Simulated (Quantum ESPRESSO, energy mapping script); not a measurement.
# CrCuO2: J from the energies of magnetic orders (strain in the xy plane -1 %)

Aim: the exchange couplings of CrCuO2 from the energies of a few collinear orders, and the ordering temperature that they give.

Main program and level: Quantum ESPRESSO 7.5; PBE with U = 3.5 eV on Cr d and U = 6 eV on Cu d, ortho-atomic projectors; plane waves, U on orthogonalised atomic orbitals unless named otherwise, collinear spin, no spin–orbit coupling.

Most raw output is cut from this account.

## (1) Starting point

The structure is trigonal, space group R-3m (No. 166). Conventional cell: a = 2.944 Å, b = 2.944 Å, c = 17.100 Å, α = 90.00°, β = 90.00°, γ = 120.00°. Cr has 6 O at 1.97 Å nearest. Nearest to Cu lie 2 O at 1.85 Å. O has 1 Cu at 1.85 Å and 3 Cr at 1.97 Å nearest. Farther neighbours and most contacts between anions are not listed.

This cell differs from the given one by: strain in the xy plane -1 %. Atoms follow the cell and are not relaxed.

A Hubbard U penalises fractional filling of the shell. It raises the cost of virtual hops to the neighbours, so couplings that rest on such hops usually weaken. These runs use Quantum ESPRESSO.

## (2) Parallel start in cell A (8 atoms)

Each cell gets its own parallel run on the same mesh, so that most of the mesh error cancels in the differences.

The potential files are GBRV's for PBE; pw.x takes the functional from them.

The input, pw.in:

```
&control
  calculation = 'scf'
  prefix = 'pw'
  outdir = './tmp/'
  pseudo_dir = './pseudo/'
  verbosity = 'low'
/
&system
  ibrav = 0
  nat = 8
  ntyp = 3
  ecutwfc = 45
  ecutrho = 360
  nbnd = 67
  occupations = 'smearing'
  smearing = 'fd'
  degauss = 0.00367493
  nspin = 2
  starting_magnetization(1) = 0.2143
/
&electrons
  conv_thr = 2.0e-08
  electron_maxstep = 120
  mixing_beta = 0.3
  mixing_mode = 'plain'
/
ATOMIC_SPECIES
  Cr 51.9961 Cr.upf
  Cu 63.5460 Cu.upf
  O 15.9990 O.upf
CELL_PARAMETERS angstrom
  -2.94366600 0.00000000 0.00000000
  0.00000000 5.09857907 0.00000000
  1.47183300 -0.84976318 -5.70000000
ATOMIC_POSITIONS crystal
  Cr 0.25000000 0.75000000 0.50000000
  Cr 0.75000000 0.25000000 0.50000000
  Cu 0.00000000 0.00000000 0.00000000
  Cu 0.50000000 0.50000000 0.00000000
  O 0.83812000 0.94604000 0.67624000
  O 0.33812000 0.44604000 0.67624000
  O 0.66188000 0.55396000 0.32376000
  O 0.16188000 0.05396000 0.32376000
K_POINTS automatic
  7 4 7 0 0 0
HUBBARD {ortho-atomic}
U Cr-3d 3.5
U Cu-3d 6
```

Run with:

```bash
OMP_NUM_THREADS=1 mpirun -n 8 pw.x -nk 8 -in pw.in > pw.out
```

Run time: 95 s. Hardware: 8 MPI ranks of Arm Neoverse V1, shared host; peak memory 1.5 GiB; 13 min of CPU time.

Spin moment in the sphere by atom:

```tsv
atom	spin moment in the sphere (μB)
Cr1	2.48
Cr2	2.48
Cu3	0.00
Cu4	0.00
O5	-0.02
O6	-0.02
O7	-0.02
O8	-0.02
```

The run ends ferromagnetic.

## (3) Compensated +− start in cell A (8 atoms)

This order reverses 4 of the 6 neighbours at 2.94 Å and 2 of the 6 neighbours at 5.95 Å, counted for an average magnetic atom.

pw.in: that of step 2 with these lines changed.

```diff
@@ -10,6 +10,6 @@
   nat = 8
-  ntyp = 3
+  ntyp = 4
   ecutwfc = 45
   ecutrho = 360
-  nbnd = 67
+  nbnd = 64
   occupations = 'smearing'
@@ -19,2 +19,3 @@
   starting_magnetization(1) = 0.2143
+  starting_magnetization(2) = -0.2143
 /
@@ -27,3 +28,4 @@
 ATOMIC_SPECIES
-  Cr 51.9961 Cr.upf
+  Cr1 51.9961 Cr.upf
+  Cr2 51.9961 Cr.upf
   Cu 63.5460 Cu.upf
@@ -35,4 +37,4 @@
 ATOMIC_POSITIONS crystal
-  Cr 0.25000000 0.75000000 0.50000000
-  Cr 0.75000000 0.25000000 0.50000000
+  Cr1 0.25000000 0.75000000 0.50000000
+  Cr2 0.75000000 0.25000000 0.50000000
   Cu 0.00000000 0.00000000 0.00000000
@@ -46,3 +48,4 @@
 HUBBARD {ortho-atomic}
-U Cr-3d 3.5
+U Cr1-3d 3.5
+U Cr2-3d 3.5
 U Cu-3d 6
```

The job ended after 92 s (8 MPI ranks; peak memory 1.5 GiB).

Spin moment in the sphere by atom:

```tsv
atom	spin moment in the sphere (μB)
Cr1	2.45
Cr2	-2.45
Cu3	0.00
Cu4	0.00
O5	-0.01
O6	0.01
O7	-0.01
O8	0.01
```

The run ends antiferromagnetic, 7.77 meV a magnetic atom below the parallel order of its cell.

## (4) Run 3 (parallel; cell B, 8 atoms)

The parallel order again, as the reference for this cell.

This run holds the same structure in another cell (b 5.099 → 2.944 Å, c 5.948 → 11.526 Å, α 98.2 → 82.7°, β 104.3 → 82.7°, γ 90.0 → 60.0°).

The input, pw.in:

```
&control
  calculation = 'scf'
  prefix = 'pw'
  outdir = './tmp/'
  pseudo_dir = './pseudo/'
  verbosity = 'low'
/
&system
  ibrav = 0
  nat = 8
  ntyp = 3
  ecutwfc = 45
  ecutrho = 360
  nbnd = 67
  occupations = 'smearing'
  smearing = 'fd'
  degauss = 0.00367493
  nspin = 2
  starting_magnetization(1) = 0.2143
/
&electrons
  conv_thr = 2.0e-08
  electron_maxstep = 120
  mixing_beta = 0.3
  mixing_mode = 'plain'
/
ATOMIC_SPECIES
  Cr 51.9961 Cr.upf
  Cu 63.5460 Cu.upf
  O 15.9990 O.upf
CELL_PARAMETERS angstrom
  1.47183300 -2.54928954 0.00000000
  2.94366600 0.00000000 0.00000000
  1.47183300 -0.84976318 11.40000000
ATOMIC_POSITIONS crystal
  Cr 0.75000000 0.75000000 0.75000000
  Cr 0.25000000 0.25000000 0.25000000
  Cu 0.00000000 0.00000000 0.00000000
  Cu 0.50000000 0.50000000 0.50000000
  O 0.94604000 0.94604000 0.16188000
  O 0.44604000 0.44604000 0.66188000
  O 0.55396000 0.55396000 0.33812000
  O 0.05396000 0.05396000 0.83812000
K_POINTS automatic
  8 8 8 0 0 0
HUBBARD {ortho-atomic}
U Cr-3d 3.5
U Cu-3d 6
```

It took 1.9 min on 8 MPI ranks; peak memory 1.6 GiB; 15 min of CPU time.

The run ends ferromagnetic. For each magnetic atom its energy differs from the parallel run of the first cell by -0.05 meV, an error that one common reference would have brought in.

## (5) Compensated +− start in cell B (8 atoms)

This order reverses 0 of the 6 neighbours at 2.94 Å and 6 of the 6 neighbours at 5.95 Å, counted for an average magnetic atom.

pw.in: that of step 4 with these lines changed.

```diff
@@ -10,6 +10,6 @@
   nat = 8
-  ntyp = 3
+  ntyp = 4
   ecutwfc = 45
   ecutrho = 360
-  nbnd = 67
+  nbnd = 64
   occupations = 'smearing'
@@ -19,2 +19,3 @@
   starting_magnetization(1) = 0.2143
+  starting_magnetization(2) = -0.2143
 /
@@ -27,3 +28,4 @@
 ATOMIC_SPECIES
-  Cr 51.9961 Cr.upf
+  Cr1 51.9961 Cr.upf
+  Cr2 51.9961 Cr.upf
   Cu 63.5460 Cu.upf
@@ -35,4 +37,4 @@
 ATOMIC_POSITIONS crystal
-  Cr 0.75000000 0.75000000 0.75000000
-  Cr 0.25000000 0.25000000 0.25000000
+  Cr1 0.75000000 0.75000000 0.75000000
+  Cr2 0.25000000 0.25000000 0.25000000
   Cu 0.00000000 0.00000000 0.00000000
@@ -46,3 +48,4 @@
 HUBBARD {ortho-atomic}
-U Cr-3d 3.5
+U Cr1-3d 3.5
+U Cr2-3d 3.5
 U Cu-3d 6
```

Run time: 1.7 min. Hardware: 8 MPI ranks; peak memory 1.6 GiB; 14 min of CPU time.

The run ends antiferromagnetic, 1.37 meV a magnetic atom below the parallel order of its cell.

## (6) Parallel start in cell C (8 atoms)

A new cell needs its own zero of energy.

This run holds the same structure in another cell (b 2.944 → 5.099 Å, c 11.526 → 5.948 Å, α 82.7 → 106.6°, β 82.7 → 90.0°, γ 60.0 → 90.0°).

The input, pw.in:

```
&control
  calculation = 'scf'
  prefix = 'pw'
  outdir = './tmp/'
  pseudo_dir = './pseudo/'
  verbosity = 'low'
/
&system
  ibrav = 0
  nat = 8
  ntyp = 3
  ecutwfc = 45
  ecutrho = 360
  nbnd = 67
  occupations = 'smearing'
  smearing = 'fd'
  degauss = 0.00367493
  nspin = 2
  starting_magnetization(1) = 0.2143
/
&electrons
  conv_thr = 2.0e-08
  electron_maxstep = 120
  mixing_beta = 0.3
  mixing_mode = 'plain'
/
ATOMIC_SPECIES
  Cr 51.9961 Cr.upf
  Cu 63.5460 Cu.upf
  O 15.9990 O.upf
CELL_PARAMETERS angstrom
  -1.47183300 2.54928954 0.00000000
  -4.41549900 -2.54928954 0.00000000
  1.47183300 0.84976318 5.70000000
ATOMIC_POSITIONS crystal
  Cr 0.50000000 0.00000000 0.50000000
  Cr 0.00000000 0.50000000 0.50000000
  Cu 0.50000000 0.50000000 0.00000000
  Cu 0.00000000 0.00000000 0.00000000
  O 0.50000000 0.60792000 0.32376000
  O 0.00000000 0.10792000 0.32376000
  O 0.50000000 0.39208000 0.67624000
  O 0.00000000 0.89208000 0.67624000
K_POINTS automatic
  7 4 4 0 0 0
HUBBARD {ortho-atomic}
U Cr-3d 3.5
U Cu-3d 6
```

Elapsed: 66 s, on 8 MPI ranks; peak memory 1.3 GiB; 8.8 min of CPU time.

The run ends ferromagnetic. For each magnetic atom its energy differs from the parallel run of the first cell by 0.01 meV, an error that one common reference would have brought in.

## (7) Compensated +− start in cell C (8 atoms)

This order reverses 4 of the 6 neighbours at 2.94 Å and 4 of the 6 neighbours at 5.95 Å, counted for an average magnetic atom.

pw.in: that of step 6 with these lines changed.

```diff
@@ -10,6 +10,6 @@
   nat = 8
-  ntyp = 3
+  ntyp = 4
   ecutwfc = 45
   ecutrho = 360
-  nbnd = 67
+  nbnd = 64
   occupations = 'smearing'
@@ -19,2 +19,3 @@
   starting_magnetization(1) = 0.2143
+  starting_magnetization(2) = -0.2143
 /
@@ -27,3 +28,4 @@
 ATOMIC_SPECIES
-  Cr 51.9961 Cr.upf
+  Cr1 51.9961 Cr.upf
+  Cr2 51.9961 Cr.upf
   Cu 63.5460 Cu.upf
@@ -35,4 +37,4 @@
 ATOMIC_POSITIONS crystal
-  Cr 0.50000000 0.00000000 0.50000000
-  Cr 0.00000000 0.50000000 0.50000000
+  Cr1 0.50000000 0.00000000 0.50000000
+  Cr2 0.00000000 0.50000000 0.50000000
   Cu 0.50000000 0.50000000 0.00000000
@@ -46,3 +48,4 @@
 HUBBARD {ortho-atomic}
-U Cr-3d 3.5
+U Cr1-3d 3.5
+U Cr2-3d 3.5
 U Cu-3d 6
```

Wall time 65 s (8 MPI ranks); peak memory 1.3 GiB.

The run ends antiferromagnetic, 8.02 meV a magnetic atom below the parallel order of its cell.

## (8) The fit

Each energy difference is a sum of couplings weighted by the pairs that the order reverses. A few near shells are fitted to the differences by least squares. Energies are those extrapolated to zero occupation width, not the free energies F.

The orders that converged (zero: parallel moments in the same cell):

```tsv
order	atoms	energy (meV a magnetic atom)	moments (μB)	moments kept as typed	opposed neighbours at 2.94, 5.95 Å
parallel in cell A	8	0.00	2.48	yes	0, 0
compensated +− in cell A	8	-7.77	2.45	yes	4, 2
parallel in cell B	8	0.00	2.48	yes	0, 0
compensated +− in cell B	8	-1.37	2.48	yes	0, 6
parallel in cell C	8	0.00	2.48	yes	0, 0
compensated +− in cell C	8	-8.02	2.45	yes	4, 4
```

Fitted to E = −Σ J e·e over ordered pairs of unit vectors (J > 0 favours parallel moments):

```tsv
pair	distance (Å)	neighbours	J (meV)
Cr–Cr	2.94	6	-0.903
Cr–Cr	5.95	6	-0.112
```

These orders cannot tell some unfitted shells from fitted ones: the value at 2.94 Å holds J(2.94) + J(5.10) + 2 J(7.79) and the value at 5.95 Å holds J(5.95) + 2 J(7.26); other unfitted shells add to the values wholly or in part. No temperature is drawn.

Adding the shell at 6.64 Å gives -0.90, -0.10 and -0.013 meV, an exact solve that tests nothing.

The script's first fit took in one more shell; these couplings were computed anew from the same energies.

## (9) Summary of results

```
lowest order tried                                              : compensated +− in cell C
largest fitted value (a combination of shells), Cr–Cr at 2.94 Å : -0.903 meV
```

What this shows: Of the orders tried, CrCuO2 (strain in the xy plane -1 %) prefers the order “compensated +− in cell C” under PBE+U (3.5/6 eV), QE, GBRV, with 4 of 6 neighbours at 2.94 Å and 4 of 6 neighbours at 5.95 Å opposed. The next opposed order lies only 0.25 meV higher, so the two are not resolved. Orders that were not tried, spirals among them, may lie lower. The largest fitted value is -0.90 meV, at 2.94 Å. It is a combination of shells that these orders cannot split, so neither its size nor its sign can be laid on that pair alone. The orders also reverse pairs at 5.10 and 6.64 Å, which are not fitted, so the fitted values hold their part too. No fitted order reverses the pairs at 5.89 Å, so their coupling is unknown and is set to zero in the model. With 3 differences for 2 couplings the fit misses by 0.097 meV at most, a small part of the spread. Taking in the shell at 6.64 Å as well gives -0.90, -0.10 and -0.013 meV. The shorter fit, which has an equation to spare, is the one used. In the fitted orders moments change by up to 1.1 % against the parallel run of the same cell, so their size stays put. With a near shell that the orders cannot separate, no temperature is given.

6 further runs of the session are left out of this account and of its counts and ranges: runs hit by known faults of a program or its files, repeats, responses too ill-conditioned to give a U, cells squeezed past sense, harmless faults, or fits whose shells could not be counted again from the structure.

[Logs and program files are shortened in this print: banners, set-up blocks, solver, clock and traceback lines can be left out without a mark of their own.]

[Logs are printed without paths, hosts, clocks, repeated set-up lines and the standing remarks that a program may print on its own settings, such as how far it seeks lower states.]

[Hosts, paths, dates, database ids (printed as entryN), source tags and the programs' standing remarks are cut or masked in the printed files.]

[Where a cell is said to come from a database of computed structures, the database is the Materials Project.]
